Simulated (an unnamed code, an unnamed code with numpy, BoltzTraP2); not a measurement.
## TlCl: |S| of holes against n = N_ionised, fitted and tested on a withheld row

System: TlCl, 2 Tl and 2 Cl in the cell, space group Cmcm. Cell as run: a = 6.144, b = 6.144, c = 4.569 Å, angles 90.0, 90.0, 141.1°, 4 atoms. From the study “What limits the mobility in TlCl”.

Method: DFT LDA, scalar-relativistic, plane waves, PAW (unnamed code). Settings shared by all rows: cutoff 420 eV. The relaxation-time mobilities include in-scattering, computed again from the inputs after a first pass without it. The continuum model cannot tell whether a carrier traps itself on a few atoms, as holes do in many halides and oxides. Two models stand side by side: the polaron model dresses the carrier and counts polar modes alone, while the relaxation-time model keeps the bare mass and adds acoustic and impurity scattering, so their mobilities need not agree. Hellwarth's formula also reads low where kT is well under the phonon energy, by about 3kT/2ħω. These are closed-form models on parabolic, isotropic bands, good for trends.

Parabolic valleys; elastic rates added, polar scattering with in-scattering (Rode's ladder).

Computed values, one withheld:

| n = N_ionised (cm⁻³) | \|S\| of holes (μV/K) |
| --- | --- |
| 1.000e15 | 1043 |
| 1.000e16 | ? |
| 1.000e17 | 647 |
| 1.000e18 | 453 |
| 1.000e19 | 266 |
| 1.000e20 | 104 |

Q: Fit the rows given and predict the |S| of holes at n = N_ionised = 1.000e16 cm⁻³.

**Law.** For a non-degenerate semiconductor the Seebeck coefficient moves by (k/e) ln 10 = 198 μV/K for each decade of carriers, a straight line in log10 n. Only rows with |S| over 200 μV/K (a picked bound, near the onset of degeneracy) and past any maximum of |S| are used. In symbols, S = c0 + c1 log10 n, with |S| of holes in μV/K.

**Fit.** Least squares on 4 rows: the means are 17.25 for log10 n and 602.25 for the value; the sums about the means are Sxx = 8.75 and Sxy = -1703.25. So c1 = Sxy/Sxx = -194.66 and c0 = 602.25 − c1 × 17.25 = 3960.09.

| n = N_ionised (cm⁻³) | log10 n | computed | fit | computed − fit |
| --- | --- | --- | --- | --- |
| 1.000e15 | 15 | 1043 | 1040.2 | 2.8 |
| 1.000e17 | 17 | 647 | 650.9 | -3.9 |
| 1.000e18 | 18 | 453 | 456.2 | -3.2 |
| 1.000e19 | 19 | 266 | 261.6 | 4.4 |

The slope is -195 μV/K a decade, 98 % of the non-degenerate 198.

**Prediction.** At n = N_ionised = 1.000e16 cm⁻³, log10 n = 16, so the law predicts 845.5 μV/K. The computed value is 845 μV/K, within one unit of its last digit of the prediction. The row lies between fitted rows, so this is an interpolation. The miss is of the size of the rounding of the printed values.

Wall times in the study that this comes from, which may hold more runs than are used here (LDA, TlCl, 4 atoms), all on 2 threads of Intel Xeon Platinum 8559C (Emerald Rapids), shared host:

| program | run | k-mesh | cutoff | dense mesh | runs | wall time |
| --- | --- | --- | --- | --- | --- | --- |
| unnamed code | SCF | 4×4×4 | 420 eV | – | 1 | 0.87 s |
| unnamed code | cell relaxation | 6×6×6 | 420 eV | – | 1 | 14 s |
| unnamed code | cell relaxation | 8×8×6 | 420 eV | – | 2 | 6.1 to 15 s each |
| unnamed code | SCF | 8×8×6 | 420 eV | – | 2 | 2.7 to 10 s each |
| unnamed code | SCF, dense-mesh levels and bands, from a saved state | 8×8×6 | 420 eV | 14×14×12 | 1 | 13 s |
| unnamed code | SCF and states at listed k-points, from a saved state | 8×8×6 | 420 eV | – | 3 | 4.1 to 8.3 s each |
| BoltzTraP2 | BoltzTraP2 interpolation and integration | – | – | 14×14×12 | 1 | 4.7 s |
| unnamed code | relaxation of atoms and states at listed k-points | 6×6×6 | 420 eV | – | 8 | 4.3 to 6.6 s each |
| unnamed code | SCF | 6×6×6 | 420 eV | – | 2 | 1.9 s each |
| unnamed code | DFPT phonons | 8×8×6 | 420 eV | – | 1 | 3.4 min |

[Hosts, paths, dates, database ids (printed as entryN), source tags and the programs' standing remarks are cut or masked in the printed files.]
